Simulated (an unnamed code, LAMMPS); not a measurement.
## Amorphous Hg30S21Se9 (60 atoms): a reference run and its variants

Density of this cell: 7.30 g/cm³. The cell holds 60 atoms: 30 Hg, 21 S and 9 Se. Its edges and angles: a = 11.895 Å, b = 11.895 Å, c = 11.895 Å, α = 90.0°, β = 90.0°, γ = 90.0°. 60 atoms (30 Hg, 21 S, 9 Se) placed at random at 7.3 g/cm³, melted at 2500 K for 10 ps at fixed volume with the Stillinger-Weber II-VI potential (Zhou et al., Phys. Rev. B 88, 085309 (2013)). Quenched from 2500 K to 300 K at 3 K/ps and fixed volume, held 5 ps, then minimised at fixed cell.

Geometry: as in the input.

Reference run: Kohn-Sham DFT, PBE, PAW (set soft_2), plane waves (unnamed code), cutoff 420 eV, Γ point, fermi-dirac smearing of 0.025 eV.

```
r.m.s. force component                           : 0.3573 eV/Å
pressure                                         : -0.2516 GPa
gap (highest filled to lowest empty level) : 0.0615 eV
SCF cycles                                       : 11
time                                             : 37 s on 4 threads of Arm Neoverse V1, shared host
```

In doubt: the hybrid run may have settled on a false gap or state (in some of the runs), so the values of those runs are not to be relied on; a hybrid run on one k-point (in some of the runs), which bears on gaps, levels and energies.

Q: Estimate how much each variant changes the results, and its time and memory.
- functional HSE06
- functional r2SCAN (500 eV)
- functional LDA
- functional PBE0
- functional PBEsol

Each row is set against the plane-wave reference (Kohn-Sham DFT, PBE, PAW (set soft_2), plane waves; r.m.s. force component 0.357 eV/Å). Times are for 4 threads of Arm Neoverse V1, shared host. The reference's time includes grids, which some other runs skip.

```csv
run,"Δ force, r.m.s. (meV/Å)",share of r.m.s. force (%),Δ pressure (GPa),cycles,time,host memory (GiB)
reference,-,-,-,11,37 s,2.5
functional HSE06,167,46.7,-1.77,95,28 min,6.0
functional r2SCAN (500 eV),79.2,22.2,-1.52,12,89 s,5.0
functional LDA,88.3,24.7,-4.62,11,32 s,2.4
functional PBE0,189,52.9,-1.92,93,28 min,5.8
functional PBEsol,57.8,16.2,-2.93,11,35 s,2.5
```

Among the changes of functional, dispersion, potentials or spin set against this reference that can be judged, functional LDA moves the forces most, by 88 meV/Å r.m.s. (25 %). Left aside here: functional HSE06 (167 meV/Å) and functional PBE0 (189 meV/Å). 

[Logs are printed without paths, hosts, clocks, repeated set-up lines and the standing remarks that a program may print on its own settings, such as how far it seeks lower states.]

[Hosts, paths, dates, database ids (printed as entryN), source tags and the programs' standing remarks are cut or masked in the printed files.]
